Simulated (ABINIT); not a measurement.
# WO3 (Pm-3m): G0W0 with and without spin-orbit coupling

Aim: spinor G0W0 for WO3 (Pm-3m) beside the scalar-relativistic result.

Calculated with ABINIT 10.8.3; PBEsol and many-body steps on it, plane waves.

## 1. The starting structure

Symmetry: Pm-3m, No. 221, cubic system. The conventional cell has a = 3.806 Å, b = 3.806 Å, c = 3.806 Å, α = 90.00°, β = 90.00°, γ = 90.00°. W has 6 O at 1.90 Å nearest. O has 2 W at 1.90 Å nearest. Farther neighbours and most contacts between anions are not listed.

The cell and positions are those that the Materials Project relaxed with its own functionals (PBE, PBE+U or r2SCAN), kept fixed. Spin-orbit coupling is left out unless a step names it.

## 2. Empty states on the mesh, 4×4×4 mesh, 47 bands

This step: ABINIT 10.8.3; DFT, PBEsol, plane waves, norm-conserving pseudopotentials.

The sums over transitions need many empty states on a uniform mesh; this step solves for them.

Contents of run.abi:

```
acell 3*1.0 Angstrom
rprim 
  3.806204750000 0.000000000000 0.000000000000
  0.000000000000 3.806204750000 0.000000000000
  0.000000000000 0.000000000000 3.806204750000
ntypat 2
znucl 74 8
natom 4
typat 1 2 2 2
xred 
  0.000000000000 0.000000000000 0.000000000000
  0.000000000000 0.000000000000 0.500000000000
  0.000000000000 0.500000000000 0.000000000000
  0.500000000000 0.000000000000 0.000000000000
pp_dirpath "pseudos"
pseudos "W.upf, O.upf"
ecut 36
ngkpt 4 4 4
nshiftk 1
shiftk 0 0 0
kptopt 1
chksymbreak 0
iscf -2
irdden 1
istwfk *1
nband 47
nbdbuf 4
tolwfr 1e-09
nstep 60
prtvol 0
indata_prefix "in"
outdata_prefix "out"
tmpdata_prefix "tmp"
```

Run with:

```sh
$ OMP_NUM_THREADS=1 mpirun -n 8 abinit run.abi > log
```

Numbers of over 12 decimals in the logs are rounded to 6 here.

The program printed:

```text
.Version 10.8.3 of ABINIT. v10.8.2 released Aug 2026.

 Symmetries : space group Pm -3 m (#221); Bravais cP (primitive cubic)
[... echo of the input left out ...]
== DATASET  1 ==================================================================
-   mpi_nproc: 8, omp_nthreads: 1 (-1 if OMP is not activated)
-    --> not optimal distribution: autoparal keyword recommended in input file <--

--- !DatasetInfo
iteration_state: {dtset: 1, }
dimensions: {natom: 4, nkpt: 10, mband: 47, nsppol: 1, nspinor: 1, nspden: 1, mpw: 3887, }
cutoff_energies: {ecut:  36.0, pawecutdg:  -1.0, }
[...]
0.66206    0.75225    0.75225    0.75225    0.93740    0.93740    0.93740    1.01749
   1.07276    1.08039    1.08039    1.08039    1.10648    1.10648    1.10648    1.23152
   1.23152    1.23152    1.50574    1.50574    1.50574    1.51097    1.51097
 prteigrs : prtvol=0 or 1, do not print more k-points.

== END DATASET(S) ==============================================================
================================================================================

 -outvars: echo values of variables after computation  --------
            nband          47
             nkpt          10
          spgroup         221
 [... the other variables as echoed above ...]

 Calculation completed.
```

It took 13 s on 8 MPI ranks of Arm Neoverse V1, shared host; peak memory 0.49 GiB; 1.7 min of CPU time.

Numbers from this step:

```
gap                                                           : 0.5856 eV
k of the valence top                                          : 0.5, 0.5, 0.5
k of the conduction bottom                                    : 0, 0, 0
least direct gap                                              : 1.637 eV
k points computed                                             : 10
lowest point of the top converged band, above the valence top : 31.55 eV
```

On this mesh the gap is 0.586 eV.

The density comes from a self-consistent run that is not shown.

## 3. Screening, 4×4×4 mesh, 43 bands, screening to 98 eV

The RPA dielectric matrix is built and inverted for each q.

This step: RPA screening on PBEsol, plane waves, norm-conserving pseudopotentials.

Changes to run.abi since step 2:

```diff
@@ -22,10 +22,11 @@
 chksymbreak 0
-iscf -2
-irdden 1
 istwfk *1
-nband 47
-nbdbuf 4
-tolwfr 1e-09
-nstep 60
-prtvol 0
+occopt 1
+irdwfk 1
+optdriver 3
+nband 43
+ecuteps 3.6
+inclvkb 0
+awtr 1
+symchi 1
 indata_prefix "in"
```

The program printed:

```text
.Version 10.8.3 of ABINIT. v10.8.2 released Aug 2026.

 Symmetries : space group Pm -3 m (#221); Bravais cP (primitive cubic)
[... echo of the input left out ...]
== DATASET  1 ==================================================================
-   mpi_nproc: 8, omp_nthreads: 1 (-1 if OMP is not activated)

--- !DatasetInfo
iteration_state: {dtset: 1, }
dimensions: {natom: 4, nkpt: 10, mband: 43, nsppol: 1, nspinor: 1, nspden: 1, mpw: 3887, }
cutoff_energies: {ecut:  36.0, pawecutdg:  -1.0, }
electrons: {nelect:   3.20000000E+01, charge:   0.00000000E+00, occopt:   1.00000000E+00, tsmear:   1.00000000E-02, }

 SCREENING: Calculation of the susceptibility and dielectric matrices

 Based on a program developped by R.W. Godby, V. Olevano, G. Onida, and L. Reining.
 Incorporated in ABINIT by V. Olevano, G.-M. Rignanese, and M. Torrent.
.Using double precision arithmetic ; gwpc =  8

[... cell and pseudopotentials left out ...]
--------------------------------------------------------------------------------

 ==== K-mesh for the wavefunctions ====
 Number of points in the irreducible wedge :    10
[... list of points left out ...]
 Together with 48 symmetry operations and time-reversal symmetry
 yields    64 points in the full Brillouin Zone.

 ==== Q-mesh for the screening function ====
 Number of points in the irreducible wedge :    10
[... list of points left out ...]
 Together with 48 symmetry operations and time-reversal symmetry
 yields    64 points in the full Brillouin Zone.

 setmesh: FFT mesh size selected  =    25x   25x   25
          total number of points  =        15625

 vcoul_init : cutoff-mode = AUXILIARY_FUNCTION
 q-points for optical limit:   1
     1)      0.000010    0.000020    0.000030

- screening: taking advantage of time-reversal symmetry
- Maximum band index for partially occupied states nbvw = 16
- Remaining bands to be divided among processors   nbcw = 27
- Number of bands treated by each node ~3

 Number of electrons calculated from density =   32.0000; Expected =   32.0000
 average of density, n =  0.085996
 r_s =    1.4054
 omega_plasma =   28.2875 [eV]

 calculating chi0 at frequencies [eV] :
  1    0.000000E+00    0.000000E+00
  2    0.000000E+00    2.828747E+01

--------------------------------------------------------------------------------
  q-point number  1        q = ( 0.000000, 0.000000, 0.000000) [r.l.u.]
--------------------------------------------------------------------------------
[... chi0 elements left out ...]
 For q-point:  0.000010 0.000020 0.000030
  dielectric constant =  15.9007
  dielectric constant without local fields =  16.5302

  Average fulfillment of the sum rule on Im[epsilon] for q-point    1 :     34.75  [%]
[... wings left out ...]
  q-point number  2        q = ( 0.250000, 0.000000, 0.000000) [r.l.u.]
--------------------------------------------------------------------------------
[... chi0 elements left out ...]
  Average fulfillment of the sum rule on Im[epsilon] for q-point    2 :     59.86  [%]

 [... 8 further q-points ...]
```

It took 6.1 s on 8 MPI ranks; peak memory 1 GiB.

This step gave:

- ε∞ with local fields, on this mesh, along the program's q direction: 15.90
- the same without local fields: 16.53
- plasma frequency: 28.29 eV
- plane waves in the screening matrix: 123

Local fields lower ε∞ by 4 %. On a Γ-centred mesh this coarse the value itself is usually too large, while a short band sum pulls it down.

## 4. Scalar-relativistic

The self-energy is evaluated for the states that the input lists, and the levels follow from it, in one-shot runs by the linearised quasiparticle equation.

This step: G0W0 on PBEsol, plane waves, norm-conserving pseudopotentials.

Changes to run.abi since step 3:

```diff
@@ -25,8 +25,17 @@
 irdwfk 1
-optdriver 3
+optdriver 4
 nband 43
+gwcalctyp 0
+ecutsigx 36
+symsigma 1
+nkptgw 2
+kptgw 
+  0.5000000000 0.5000000000 0.5000000000
+  0.0000000000 0.0000000000 0.0000000000
+bdgw 
+  14 19
+  14 19
 ecuteps 3.6
-inclvkb 0
-awtr 1
-symchi 1
+irdscr 1
+ppmodel 1
 indata_prefix "in"
```

The program printed:

```text
.Version 10.8.3 of ABINIT. v10.8.2 released Aug 2026.

 Symmetries : space group Pm -3 m (#221); Bravais cP (primitive cubic)
[... echo of the input left out ...]
== DATASET  1 ==================================================================
-   mpi_nproc: 8, omp_nthreads: 1 (-1 if OMP is not activated)

--- !DatasetInfo
iteration_state: {dtset: 1, }
dimensions: {natom: 4, nkpt: 10, mband: 43, nsppol: 1, nspinor: 1, nspden: 1, mpw: 3887, }
cutoff_energies: {ecut:  36.0, pawecutdg:  -1.0, }
electrons: {nelect:   3.20000000E+01, charge:   0.00000000E+00, occopt:   1.00000000E+00, tsmear:   1.00000000E-02, }

 SIGMA: Calculation of the GW corrections

 Based on a program developped by R.W. Godby, V. Olevano, G. Onida, and L. Reining.
 Incorporated in ABINIT by V. Olevano, G.-M. Rignanese, and M. Torrent.
.Using double precision arithmetic ; gwpc =  8

[... cell and pseudopotentials left out ...]
--------------------------------------------------------------------------------

 ==== K-mesh for the wavefunctions ====
 Number of points in the irreducible wedge :    10
[... list of points left out ...]
 Together with 48 symmetry operations and time-reversal symmetry
 yields    64 points in the full Brillouin Zone.

 ==== Q-mesh for screening function ====
 Number of points in the irreducible wedge :    10
[... list of points left out ...]
 Together with 48 symmetry operations and time-reversal symmetry
 yields    64 points in the full Brillouin Zone.

 vcoul_init : cutoff-mode = AUXILIARY_FUNCTION
 q-points for optical limit:   1
     1)      0.000010    0.000020    0.000030
 setmesh: FFT mesh size selected  =    40x   40x   40
          total number of points  =        64000

 Number of electrons calculated from density =   32.0000; Expected =   32.0000
 average of density, n =  0.085996
 r_s =    1.4054
 omega_plasma =   28.2875 [eV]

 === KS Band Gaps ===
  >>>> For spin  1
   Minimum direct gap =   1.6371 [eV], located at k-point      :   0.0000  0.0000  0.0000
   Fundamental gap    =   0.5854 [eV], Top of valence bands at :   0.5000  0.5000  0.5000
                                       Bottom of conduction at :   0.0000  0.0000  0.0000
 SIGMA fundamental parameters:
 PLASMON POLE MODEL  1
 number of plane-waves for SigmaX                 3887
 number of plane-waves for SigmaC and W            123
 number of plane-waves for wavefunctions          3887
 number of bands                                    43
 number of independent spin polarizations            1
 number of spinorial components                      1
 number of k-points in IBZ                          10
 number of q-points in IBZ                          10
 number of symmetry operations                      48
 number of k-points in BZ                           64
 number of q-points in BZ                           64
 number of frequencies for dSigma/dE                 9
 frequency step for dSigma/dE [eV]                0.25
 number of omega for Sigma on real axis              0
 max omega for Sigma on real axis  [eV]           0.00
 zcut for avoiding poles [eV]                     0.10

 EPSILON^-1 parameters (SCR file):
 dimension of the eps^-1 matrix on file            123
 dimension of the eps^-1 matrix used               123
 number of plane-waves for wavefunctions          3887
 number of bands                                    43
 number of q-points in IBZ                          10
 number of frequencies                               2
 number of real frequencies                          1
 number of imag frequencies                          1

 matrix elements of self-energy operator (all in [eV])

 Perturbative Calculation

--- !SelfEnergy_ee
iteration_state: {dtset: 1, }
kpoint     : [   0.500,    0.500,    0.500, ]
spin       : 1
KS_gap     :    5.511
QP_gap     :    6.889
Delta_QP_KS:    1.379
data: !SigmaeeData |
     Band     E0 <VxcDFT>   SigX SigC(E0)      Z dSigC/dE  Sig(E)    E-E0       E
       14   3.722 -20.343 -25.363   5.624   0.747  -0.339 -19.892   0.451   4.173
       15   3.722 -20.343 -25.363   5.624   0.747  -0.339 -19.892   0.451   4.173
       16   3.722 -20.343 -25.363   5.624   0.747  -0.339 -19.892   0.451   4.173
       17   9.233 -19.301 -12.428  -4.465   0.759  -0.317 -17.472   1.830  11.062
       18   9.233 -19.301 -12.428  -4.465   0.759  -0.317 -17.472   1.830  11.062
       19   9.233 -19.301 -12.428  -4.465   0.759  -0.317 -17.472   1.830  11.062

--- !SelfEnergy_ee
iteration_state: {dtset: 1, }
kpoint     : [   0.000,    0.000,    0.000, ]
spin       : 1
KS_gap     :    1.637
QP_gap     :    2.746
Delta_QP_KS:    1.108
data: !SigmaeeData |
     Band     E0 <VxcDFT>   SigX SigC(E0)      Z dSigC/dE  Sig(E)    E-E0       E
[...]
17   4.307 -16.432 -11.412  -3.184   0.809  -0.237 -14.948   1.484   5.792
       18   4.307 -16.432 -11.412  -3.184   0.809  -0.237 -14.948   1.484   5.792
       19   4.307 -16.432 -11.412  -3.184   0.809  -0.237 -14.948   1.484   5.792

== END DATASET(S) ==============================================================
================================================================================

 -outvars: echo values of variables after computation  --------
           etotal      0.0000000000E+00
            nband          43
             nkpt          10
          spgroup         221
 [... the other variables as echoed above ...]

 Calculation completed.
```

The job ended after 3.4 s (8 MPI ranks; peak memory 0.9 GiB).

Numbers from this step:

```
G0W0 gap on the points computed              : 1.619 eV
starting gap on the mesh                     : 0.5856 eV
k of the valence top                         : 0.5, 0.5, 0.5
k of the conduction bottom                   : 0, 0, 0
Z at the valence top                         : 0.747
Z at the conduction bottom                   : 0.809
least direct G0W0 gap on the computed points : 2.746 eV
```

The gap on the mesh goes from 0.59 eV to 1.62 eV, a correction of +1.03 eV.

## 5. Empty states on the mesh, 4×4×4 mesh, 94 bands

This step: DFT, PBEsol with spin-orbit coupling, plane waves, norm-conserving pseudopotentials.

Changes to run.abi since step 4:

```diff
@@ -17,2 +17,3 @@
 ecut 36
+nspinor 2
 ngkpt 4 4 4
@@ -22,20 +23,10 @@
 chksymbreak 0
+iscf -2
+irdden 1
 istwfk *1
-occopt 1
-irdwfk 1
-optdriver 4
-nband 43
-gwcalctyp 0
-ecutsigx 36
-symsigma 1
-nkptgw 2
-kptgw 
-  0.5000000000 0.5000000000 0.5000000000
-  0.0000000000 0.0000000000 0.0000000000
-bdgw 
-  14 19
-  14 19
-ecuteps 3.6
-irdscr 1
-ppmodel 1
+nband 94
+nbdbuf 8
+tolwfr 1e-09
+nstep 60
+prtvol 0
 indata_prefix "in"
```

The program printed:

```text
.Version 10.8.3 of ABINIT. v10.8.2 released Aug 2026.

 Symmetries : space group Pm -3 m (#221); Bravais cP (primitive cubic)
[... echo of the input left out ...]
== DATASET  1 ==================================================================
-   mpi_nproc: 8, omp_nthreads: 1 (-1 if OMP is not activated)
-    --> not optimal distribution: autoparal keyword recommended in input file <--

--- !DatasetInfo
iteration_state: {dtset: 1, }
dimensions: {natom: 4, nkpt: 10, mband: 94, nsppol: 1, nspinor: 2, nspden: 1, mpw: 3887, }
cutoff_energies: {ecut:  36.0, pawecutdg:  -1.0, }
[...]
1.10661    1.10661    1.10661    1.10661    1.10682    1.10682    1.22895    1.22895
   1.22895    1.22895    1.23848    1.23848    1.47878    1.47878    1.51136    1.51136
   1.51136    1.51136    1.51631    1.51631    1.51631    1.51631
 prteigrs : prtvol=0 or 1, do not print more k-points.

== END DATASET(S) ==============================================================
================================================================================

 -outvars: echo values of variables after computation  --------
            nband          94
             nkpt          10
          spgroup         221
 [... the other variables as echoed above ...]

 Calculation completed.
```

Wall time 93 s (8 MPI ranks); peak memory 0.64 GiB; 12 min of CPU time.

Numbers from this step:

| Quantity | Value |
| --- | --- |
| gap | 0.3532 eV |
| k of the valence top | 0.5, 0.5, 0.5 |
| k of the conduction bottom | 0, 0, 0 |
| least direct gap | 1.349 eV |
| k points computed | 10 |
| lowest point of the top converged band, above the valence top | 31.53 eV |

On this mesh the gap is 0.353 eV.

The density comes from a self-consistent run that is not shown, made with spin-orbit coupling and fully relativistic files.

## 6. Screening, 4×4×4 mesh, 86 bands, screening to 98 eV

This step: RPA screening on PBEsol with spin-orbit coupling, plane waves, norm-conserving pseudopotentials.

Changes to run.abi since step 5:

```diff
@@ -23,10 +23,11 @@
 chksymbreak 0
-iscf -2
-irdden 1
 istwfk *1
-nband 94
-nbdbuf 8
-tolwfr 1e-09
-nstep 60
-prtvol 0
+occopt 1
+irdwfk 1
+optdriver 3
+nband 86
+ecuteps 3.6
+inclvkb 0
+awtr 1
+symchi 1
 indata_prefix "in"
```

The program printed:

```text
.Version 10.8.3 of ABINIT. v10.8.2 released Aug 2026.

 Symmetries : space group Pm -3 m (#221); Bravais cP (primitive cubic)
[... echo of the input left out ...]
== DATASET  1 ==================================================================
-   mpi_nproc: 8, omp_nthreads: 1 (-1 if OMP is not activated)

--- !DatasetInfo
iteration_state: {dtset: 1, }
dimensions: {natom: 4, nkpt: 10, mband: 86, nsppol: 1, nspinor: 2, nspden: 1, mpw: 3887, }
cutoff_energies: {ecut:  36.0, pawecutdg:  -1.0, }
electrons: {nelect:   3.20000000E+01, charge:   0.00000000E+00, occopt:   1.00000000E+00, tsmear:   1.00000000E-02, }

 SCREENING: Calculation of the susceptibility and dielectric matrices

 Based on a program developped by R.W. Godby, V. Olevano, G. Onida, and L. Reining.
 Incorporated in ABINIT by V. Olevano, G.-M. Rignanese, and M. Torrent.
.Using double precision arithmetic ; gwpc =  8

[... cell and pseudopotentials left out ...]
--------------------------------------------------------------------------------

 ==== K-mesh for the wavefunctions ====
 Number of points in the irreducible wedge :    10
[... list of points left out ...]
 Together with 48 symmetry operations and time-reversal symmetry
 yields    64 points in the full Brillouin Zone.

 ==== Q-mesh for the screening function ====
 Number of points in the irreducible wedge :    10
[... list of points left out ...]
 Together with 48 symmetry operations and time-reversal symmetry
 yields    64 points in the full Brillouin Zone.

 setmesh: FFT mesh size selected  =    25x   25x   25
          total number of points  =        15625

 vcoul_init : cutoff-mode = AUXILIARY_FUNCTION
 q-points for optical limit:   1
     1)      0.000010    0.000020    0.000030

- screening: taking advantage of time-reversal symmetry
- Maximum band index for partially occupied states nbvw = 32
- Remaining bands to be divided among processors   nbcw = 54
- Number of bands treated by each node ~6

 Number of electrons calculated from density =   32.0000; Expected =   32.0000
 average of density, n =  0.085996
 r_s =    1.4054
 omega_plasma =   28.2875 [eV]

 calculating chi0 at frequencies [eV] :
  1    0.000000E+00    0.000000E+00
  2    0.000000E+00    2.828747E+01

--------------------------------------------------------------------------------
  q-point number  1        q = ( 0.000000, 0.000000, 0.000000) [r.l.u.]
--------------------------------------------------------------------------------
[... chi0 elements left out ...]
 For q-point:  0.000010 0.000020 0.000030
  dielectric constant =  17.5259
  dielectric constant without local fields =  18.2181

  Average fulfillment of the sum rule on Im[epsilon] for q-point    1 :     34.82  [%]
[... wings left out ...]
  q-point number  2        q = ( 0.250000, 0.000000, 0.000000) [r.l.u.]
--------------------------------------------------------------------------------
[... chi0 elements left out ...]
  Average fulfillment of the sum rule on Im[epsilon] for q-point    2 :     60.91  [%]

 [... 8 further q-points ...]
```

Run time: 36 s. Hardware: 8 MPI ranks; peak memory 2.4 GiB; 4.8 min of CPU time.

This step gave:

```yaml
eps_infinity_with_local_fields_on_this_mesh_along_the_program_s_q_direction: 17.53
the_same_without_local_fields: 18.22
plasma_frequency: 28.29 eV
plane_waves_in_the_screening_matrix: 123
```

(Continued in part 2 of 2.)

[Paths, hosts, dates, memory and timing lines, banners, echoed tables and standing remarks are left out of the program output.]

[Logs are printed without paths, hosts, clocks, repeated set-up lines and the standing remarks that a program may print on its own settings, such as how far it seeks lower states.]

[Runs of the session that timed out or met a known fault of the program may be left out.]

[Hosts, paths, dates, database ids (printed as entryN), source tags and the programs' standing remarks are cut or masked in the printed files.]

[G0W0 gaps are taken among the corrected bands and points alone; a level outside them can change the order at an edge.]

[Where the unnamed code stands beside ABINIT at settings called matched, ABINIT's density can come from a denser mesh and the files from another edition; pairs whose starting gaps differed by over 0.03 eV were left out, so agreement reads better than it is.]
